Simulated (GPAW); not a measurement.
# K2S (Fm-3m): G0W0 on several meshes in GPAW

Wanted: mesh dependence and cost of G0W0 for K2S (Fm-3m).

Main program and level: GPAW 26.7.0; PBE and many-body steps on it, plane waves.

### 1. Set-up

The structure is cubic, space group Fm-3m (No. 225). The conventional cell has a = 7.391 Å, b = 7.391 Å, c = 7.391 Å, α = 90.00°, β = 90.00°, γ = 90.00°. Nearest to K lie 4 S at 3.20 Å. Nearest to S lie 8 K at 3.20 Å. Farther neighbours and most contacts between anions are not listed.

Structure file:

```xyz
3
Lattice="0.0000 3.6955 3.6955 3.6955 0.0000 3.6955 3.6955 3.6955 0.0000" Properties=species:S:1:pos:R:3 pbc="T T T"
K     1.8477    1.8477    1.8477
K     5.5432    5.5432    5.5432
S     0.0000    0.0000    0.0000
```

The cell and positions come from the Crystallography Open Database and are kept as given unless a step says otherwise.

### 2. Empty states on the mesh, 4×4×4 mesh, 349 bands

This step: GPAW 26.7.0; DFT, PBE, plane waves, PAW.

The sums over transitions need many empty states on a uniform mesh; this step solves for them.

run.py

```python
import json
import numpy as np
from gpaw.mpi import world
from gpaw import GPAW

calc = GPAW('gs.gpw').fixed_density(kpts={'size': (4, 4, 4), 'gamma': True},
    parallel={'domain': 1, 'band': 1},
    txt='nscf.txt')
calc.diagonalize_full_hamiltonian(nbands=349)
calc.write('full.gpw', mode='all')
res = {}
kpts = calc.get_ibz_k_points()
res['kpts'] = kpts
res['eigenvalues'] = [calc.get_eigenvalues(kpt=k) for k in range(len(kpts))]
res['n_electrons'] = calc.get_number_of_electrons()

if world.rank == 0:
    with open('result.json', 'w') as f:
        json.dump(res, f, default=lambda x: x.tolist())
```

The run is started by

```sh
mpirun -n 4 gpaw python run.py
```

Numbers of over 12 decimals in the logs are rounded to 6 here.

The program printed:

```text
Diagonalizing LCAO Hamiltonian
Converting LCAO to pw mode
convergence criteria:
- Maximum integral of absolute [eigenst]ate change: 4e-08 eV^2 / valence electron
maximum number of iterations: 100

SCF iterations
|iter     |     time |      energy | eigst |  dens |
|iter:   1|  |             | +1.31 |       |
|iter:   2|  |             | +0.44 |       |
|iter:   3|  |             | -0.18 |       |
[...]
|iter:  27|  |             | -6.98 |       |
|iter:  28|  |             | -7.26 |       |
|iter:  29|  |             | -7.53c|       |
SCF steps: 29
  __  _  _
 | _ |_)|_||  |
 |__||  | ||/\| - 26.7.0

Input parameters:
  mode=PW(ecut=450.000000),
  convergence={'density': 1e-06, 'bands': -3},
  gpts=array([27, 27, 27]),
  kpts=MonkhorstPack(size=(4, 4, 4), gamma=True),
  maxiter=100,
  nbands=19,
  occupations=Occupations(name='fermi-dirac', width=0.001, fixmagmom=False),
  parallel={'domain': 1, 'band': 1},
  xc=XC(name='PBE')
Matrix size: 2181x2181
# Writing to full.gpw (mode='all')
  [... matrices ...]

timing:  # [seconds]
  Total: 17.772  # ━━━━━━━━━━━━━━━━━━━━━━━━━━━━━━━━━━━━━━━━━━━━━━━━━━━━━━━━━━
```

The job ended after 24 s (4 MPI ranks of Arm Neoverse V2, shared host; peak memory 2.2 GiB; 94 s of CPU time).

Numbers from this step:

* gap: 2.399 eV
* k of the valence top: 0.5, 0.5, 0
* k of the conduction bottom: 0, 0, 0
* least direct gap: 2.596 eV
* k points computed: 8
* lowest point of the top converged band, above the valence top: 122.9877 eV

On this mesh the gap is 2.399 eV.

### 3. 4×4×4

G0W0 replaces the xc potential by the self-energy, built once from these orbitals. Only a window of levels is corrected, while the sums run over the empty bands that the input names.

This step: G0W0 on PBE, plane waves, PAW.

run.py

```python
import json
import numpy as np
from gpaw.mpi import world
from gpaw.response.g0w0 import G0W0

gw = G0W0('full.gpw',
    filename='gw',
    kpts=[0, 5],
    bands=(10, 14),
    ecut=78,
    nbands=157,
    integrate_gamma='WS',
    ppa=True)
gw.calculate()
res = {mode: {k: v for k, v in r.items() if k != 'sigma_eskwn'}
       for mode, r in gw.all_results.items()}

if world.rank == 0:
    with open('result.json', 'w') as f:
        json.dump(res, f, default=lambda x: x.tolist())
```

The run is started by

```sh
mpirun -n 4 gpaw python run.py
```

The program printed:

```text
Using integrator: PointIntegrator
FrequencyGridDescriptor(from 0.000+0.000j to 0.000+27.211j eV, 2 points)
Nonperiodic BCs:  [False False False]
Using integrator: PointIntegrator
FrequencyGridDescriptor(from 0.000+0.000j to 0.000+27.211j eV, 2 points)
Nonperiodic BCs:  [False False False]
  ___  _ _ _
 |   || | | |
 | | || | | |
 |__ ||_____|
 |___|

BZ k-points: Symmetries present (total): 48

  [... matrices ...]
64 k-points: 4 x 4 x 4 Monkhorst-Pack grid + [1/8,1/8,1/8]
8 k-points in the irreducible part of the Brillouin zone
       k-points in crystal coordinates                weights
   0:     0.00000000    0.00000000    0.00000000          1/64
   1:     0.25000000    0.25000000    0.00000000          6/64
   2:     0.25000000    0.25000000    0.25000000          8/64
   3:     0.50000000    0.25000000   -0.25000000          6/64
   4:     0.50000000    0.25000000    0.25000000         12/64
   5:     0.50000000    0.50000000    0.00000000          3/64
   6:     0.50000000    0.50000000    0.25000000         24/64
   7:     0.50000000    0.50000000    0.50000000          4/64

Distributing spins, k-points and bands (1 x 2 x 4) over 4 processes
Number of blocks: 1

Quasi particle states:
k-points (IBZ indices): [0, 5]
Band range: (10, 14)
  [... matrices ...]
Computational parameters:
Plane wave cut-off: 78 eV
Number of bands: 157
Coulomb cutoff: None
Broadening: 0.1 eV

fxc modes: GW
Kernel: RPA
Using Godby-Needs plasmon-pole approximation:
  Fitting energy: i*E0, E0 = 1.000 Hartree
Summing all q:

Calculating screened Coulomb potential
No Coulomb truncation
FrequencyGridDescriptor(from 0.000+0.000j to 0.000+27.211j eV, 2 points)
Removing empty qpoint cache files...

Calculating chi0 body with:
    Ground state adapter containing:
    Number of spins: 1
    Number of kpoints: 64
    Number of irreducible kpoints: 8
    Number of completely occupied states: 12
    Number of partially occupied states: 12
    Occupied states memory: 3.604065 M / cpu

    Linear response parametrization:
    q_c: [0.0, 0.0, 0.0]
    Number of frequency points: 2
    Planewave cutoff: 78.0
    Number of bands: 157
    Number of planewaves: 169
    Broadening (eta): 1e-06
    comm.size: 4
    kncomm.size: 4
    blockcomm.size: 1

    Memory estimate of potentially large arrays:
        chi0_wGG: 0.871613 M / cpu
Integrating chi0 body.

Symmetries of q_c:
    Direct symmetries (Uq -> q): 48
    Indirect symmetries (TUq -> q): 0
In total 48 allowed symmetries.

  [... matrices ...]
8 groups of equivalent kpoints. 87.5% reduction.

Integral kind: response function
Integrating chi0 head and wings.

Symmetries of q_c:
    Direct symmetries (Uq -> q): 48
    Indirect symmetries (TUq -> q): 0
In total 48 allowed symmetries.

  [... matrices ...]
8 groups of equivalent kpoints. 87.5% reduction.

Integral kind: response function wings

Calculating chi0 body with:
    Ground state adapter containing:
    Number of spins: 1
    Number of kpoints: 64
    Number of irreducible kpoints: 8
    Number of completely occupied states: 12
    Number of partially occupied states: 12
    Occupied states memory: 3.604065 M / cpu

    Linear response parametrization:
[... the further q-points ...]

Results:
f:      Occupation numbers
eps:     KS-eigenvalues [eV]
vxc:     KS vxc [eV]
exx:     Exact exchange [eV]
sigma:   Self-energies [eV]
dsigma:  Self-energy derivatives
Z:       Renormalization factors
qp:      QP-energies [eV]

k-point 0 (0): (0.000, 0.000, 0.000)                GW
band       f     eps     vxc     exx   sigma  dsigma       Z      qp
                                                                   GW
  10   1.000   1.224 -13.133 -16.427   1.764  -0.260   0.794   0.009
  11   1.000   1.224 -13.133 -16.427   1.764  -0.260   0.794   0.009
  12   0.000   3.819  -7.104  -3.975  -2.818  -0.172   0.853   4.084
  13   0.000   6.885  -9.325  -4.380  -3.312  -0.186   0.843   8.262

k-point 1 (5): (0.500, 0.500, 0.000)                GW
band       f     eps     vxc     exx   sigma  dsigma       Z      qp
                                                                   GW
  10   1.000   1.421 -13.719 -17.070   1.813  -0.260   0.793   0.201
  11   1.000   1.421 -13.719 -17.070   1.813  -0.260   0.793   0.201
  12   0.000   4.935  -6.284  -2.938  -2.868  -0.169   0.855   5.344
  13   0.000   6.725  -8.967  -4.421  -3.292  -0.184   0.845   7.784
```

It took 52 s on 4 MPI ranks; peak memory 1.4 GiB.

Numbers from this step:

| Quantity | Value |
| --- | --- |
| G0W0 gap on the points computed | 3.883 eV |
| least direct G0W0 gap on the computed points | 4.075 eV |
| Z at the valence top | 0.7934 |
| Z at the conduction bottom | 0.8534 |
| starting gap on the mesh | 2.399 eV |
| k of the valence top | 0.5, 0.5, 0 |
| k of the conduction bottom | 0, 0, 0 |

The gap on the mesh goes from 2.40 eV to 3.88 eV, a correction of +1.48 eV.

### 4. Empty states on the mesh, 2×2×2 mesh, 167 bands

This step: DFT, PBE, plane waves, PAW.

run.py

```python
import json
import numpy as np
from gpaw.mpi import world
from gpaw import GPAW

calc = GPAW('gs.gpw').fixed_density(kpts={'size': (2, 2, 2), 'gamma': True},
    parallel={'domain': 1, 'band': 1},
    txt='nscf.txt')
calc.diagonalize_full_hamiltonian(nbands=167)
calc.write('full.gpw', mode='all')
res = {}
kpts = calc.get_ibz_k_points()
res['kpts'] = kpts
res['eigenvalues'] = [calc.get_eigenvalues(kpt=k) for k in range(len(kpts))]
res['n_electrons'] = calc.get_number_of_electrons()

if world.rank == 0:
    with open('result.json', 'w') as f:
        json.dump(res, f, default=lambda x: x.tolist())
```

The run is started by

```sh
mpirun -n 3 gpaw python run.py
```

The program printed:

```text
Diagonalizing LCAO Hamiltonian
Converting LCAO to pw mode
convergence criteria:
- Maximum integral of absolute [eigenst]ate change: 4e-08 eV^2 / valence electron
maximum number of iterations: 100

SCF iterations
|iter     |     time |      energy | eigst |  dens |
|iter:   1|  |             | +1.32 |       |
|iter:   2|  |             | +0.41 |       |
|iter:   3|  |             | -0.03 |       |
[...]
|iter:  27|  |             | -6.87 |       |
|iter:  28|  |             | -7.23 |       |
|iter:  29|  |             | -7.49c|       |
SCF steps: 29
  __  _  _
 | _ |_)|_||  |
 |__||  | ||/\| - 26.7.0

Input parameters:
  mode=PW(ecut=450.000000),
  convergence={'density': 1e-06, 'bands': -3},
  gpts=array([27, 27, 27]),
  kpts=MonkhorstPack(size=(2, 2, 2), gamma=True),
  maxiter=100,
  nbands=19,
  occupations=Occupations(name='fermi-dirac', width=0.001, fixmagmom=False),
  parallel={'domain': 1, 'band': 1},
  xc=XC(name='PBE')
Matrix size: 2133x2133
# Writing to full.gpw (mode='all')
  [... matrices ...]

timing:  # [seconds]
  Total: 8.469  # ━━━━━━━━━━━━━━━━━━━━━━━━━━━━━━━━━━━━━━━━━━━━━━━━━━━━━━━━━━━
```

The job ended after 13 s (3 MPI ranks; peak memory 1.4 GiB).

Numbers from this step:

```yaml
gap: 2.399 eV
k_of_the_valence_top: 0.5, 0.5, 0
k_of_the_conduction_bottom: 0, 0, 0
least_direct_gap: 2.596 eV
k_points_computed: 3
lowest_point_of_the_top_converged_band_above_the_valence_top: 69.3928 eV
```

On this mesh the gap is 2.399 eV.

### 5. 2×2×2

This step: G0W0 on PBE, plane waves, PAW.

run.py

```python
import json
import numpy as np
from gpaw.mpi import world
from gpaw.response.g0w0 import G0W0

gw = G0W0('full.gpw',
    filename='gw',
    kpts=[0, 1],
    bands=(10, 14),
    ecut=78,
    nbands=157,
    integrate_gamma='WS',
    ppa=True)
gw.calculate()
res = {mode: {k: v for k, v in r.items() if k != 'sigma_eskwn'}
       for mode, r in gw.all_results.items()}

if world.rank == 0:
    with open('result.json', 'w') as f:
        json.dump(res, f, default=lambda x: x.tolist())
```

The run is started by

```sh
mpirun -n 4 gpaw python run.py
```

The program printed:

```text
Using integrator: PointIntegrator
FrequencyGridDescriptor(from 0.000+0.000j to 0.000+27.211j eV, 2 points)
Nonperiodic BCs:  [False False False]
Using integrator: PointIntegrator
FrequencyGridDescriptor(from 0.000+0.000j to 0.000+27.211j eV, 2 points)
Nonperiodic BCs:  [False False False]
  ___  _ _ _
 |   || | | |
 | | || | | |
 |__ ||_____|
 |___|

BZ k-points: Symmetries present (total): 48

  [... matrices ...]
8 k-points: 2 x 2 x 2 Monkhorst-Pack grid + [1/4,1/4,1/4]
3 k-points in the irreducible part of the Brillouin zone
       k-points in crystal coordinates                weights
   0:     0.00000000    0.00000000    0.00000000          1/8
   1:     0.50000000    0.50000000    0.00000000          3/8
   2:     0.50000000    0.50000000    0.50000000          4/8

Distributing spins, k-points and bands (1 x 2 x 4) over 4 processes
Number of blocks: 1

Quasi particle states:
k-points (IBZ indices): [0, 1]
Band range: (10, 14)
  [... matrices ...]
Computational parameters:
Plane wave cut-off: 78 eV
Number of bands: 157
Coulomb cutoff: None
Broadening: 0.1 eV

fxc modes: GW
Kernel: RPA
Using Godby-Needs plasmon-pole approximation:
  Fitting energy: i*E0, E0 = 1.000 Hartree
Summing all q:

Calculating screened Coulomb potential
No Coulomb truncation
FrequencyGridDescriptor(from 0.000+0.000j to 0.000+27.211j eV, 2 points)
Removing empty qpoint cache files...

Calculating chi0 body with:
    Ground state adapter containing:
    Number of spins: 1
    Number of kpoints: 8
    Number of irreducible kpoints: 3
    Number of completely occupied states: 12
    Number of partially occupied states: 12
    Occupied states memory: 3.604065 M / cpu

    Linear response parametrization:
    q_c: [0.0, 0.0, 0.0]
    Number of frequency points: 2
    Planewave cutoff: 78.0
    Number of bands: 157
    Number of planewaves: 169
    Broadening (eta): 1e-06
    comm.size: 4
    kncomm.size: 4
    blockcomm.size: 1

    Memory estimate of potentially large arrays:
        chi0_wGG: 0.871613 M / cpu
Integrating chi0 body.

Symmetries of q_c:
    Direct symmetries (Uq -> q): 48
    Indirect symmetries (TUq -> q): 0
In total 48 allowed symmetries.

  [... matrices ...]
3 groups of equivalent kpoints. 62.5% reduction.

Integral kind: response function
Integrating chi0 head and wings.

Symmetries of q_c:
    Direct symmetries (Uq -> q): 48
    Indirect symmetries (TUq -> q): 0
In total 48 allowed symmetries.

  [... matrices ...]
3 groups of equivalent kpoints. 62.5% reduction.

Integral kind: response function wings

Calculating chi0 body with:
    Ground state adapter containing:
    Number of spins: 1
    Number of kpoints: 8
    Number of irreducible kpoints: 3
    Number of completely occupied states: 12
    Number of partially occupied states: 12
    Occupied states memory: 3.604065 M / cpu

    Linear response parametrization:
[... the further q-points ...]

Results:
f:      Occupation numbers
eps:     KS-eigenvalues [eV]
vxc:     KS vxc [eV]
exx:     Exact exchange [eV]
sigma:   Self-energies [eV]
dsigma:  Self-energy derivatives
Z:       Renormalization factors
qp:      QP-energies [eV]

k-point 0 (0): (0.000, 0.000, 0.000)                GW
band       f     eps     vxc     exx   sigma  dsigma       Z      qp
                                                                   GW
  10   1.000   1.224 -13.133 -16.550   1.826  -0.257   0.796  -0.043
  11   1.000   1.224 -13.133 -16.550   1.826  -0.257   0.796  -0.043
  12   0.000   3.819  -7.104  -3.710  -3.032  -0.180   0.847   4.126
[...]
k-point 1 (1): (0.500, 0.500, 0.000)                GW
band       f     eps     vxc     exx   sigma  dsigma       Z      qp
                                                                   GW
[...]
12   0.000   4.935  -6.284  -2.863  -2.966  -0.176   0.851   5.322
  13   0.000   6.725  -8.967  -4.350  -3.390  -0.190   0.840   7.756
```

Elapsed: 8.7 s, on 4 MPI ranks; peak memory 1.1 GiB.

Numbers from this step:

```
G0W0 gap on the points computed              : 3.964 eV
least direct G0W0 gap on the computed points : 4.169 eV
Z at the valence top                         : 0.7949
Z at the conduction bottom                   : 0.8474
starting gap on the mesh                     : 2.399 eV
k of the valence top                         : 0.5, 0.5, 0
k of the conduction bottom                   : 0, 0, 0
```

Against G0W0 in GPAW (4×4×4 mesh, 157 bands, screening to 78 eV, Godby-Needs plasmon pole), the gap moves by +0.081 eV.

### 6. Side by side

Times are wall times on 4 MPI ranks of Arm Neoverse V2, shared host, good to a factor of about two.

| run | mesh | bands | screening cutoff (eV) | DFT gap (eV) | gap on the mesh (eV) | direct (eV) | time |
| --- | --- | --- | --- | --- | --- | --- | --- |
| 4×4×4 | 4×4×4 | 157 | 78 | 2.399 | 3.883 | 4.075 | 52 s |
| 2×2×2 | 2×2×2 | 157 | 78 | 2.399 | 3.964 | 4.169 | 8.7 s |

### 7. Summary of results

```
4×4×4        : 3.883 eV
2×2×2        : 3.964 eV
known limits : not at the basis limit; coarse k mesh
```

In words: 2×2×2: +0.081 eV against 4×4×4. Bands and cutoff are finite, so the gap is not at the basis limit. The miss can reach some tenths of an eV and take either sign; the mesh is an error of its own. These stock PAW sets were not made for GW. In the G0W0 runs levels were corrected at 2 k points alone, so a gap called «on the mesh» is the least over those, and an edge elsewhere would be missed.

[Paths, hosts, dates, memory and timing lines, banners, echoed tables and standing remarks are left out of the program output.]

[Logs are printed without paths, hosts, clocks, repeated set-up lines and the standing remarks that a program may print on its own settings, such as how far it seeks lower states.]

[Runs of the session that timed out or met a known fault of the program may be left out.]

[Hosts, paths, dates, database ids (printed as entryN), source tags and the programs' standing remarks are cut or masked in the printed files.]
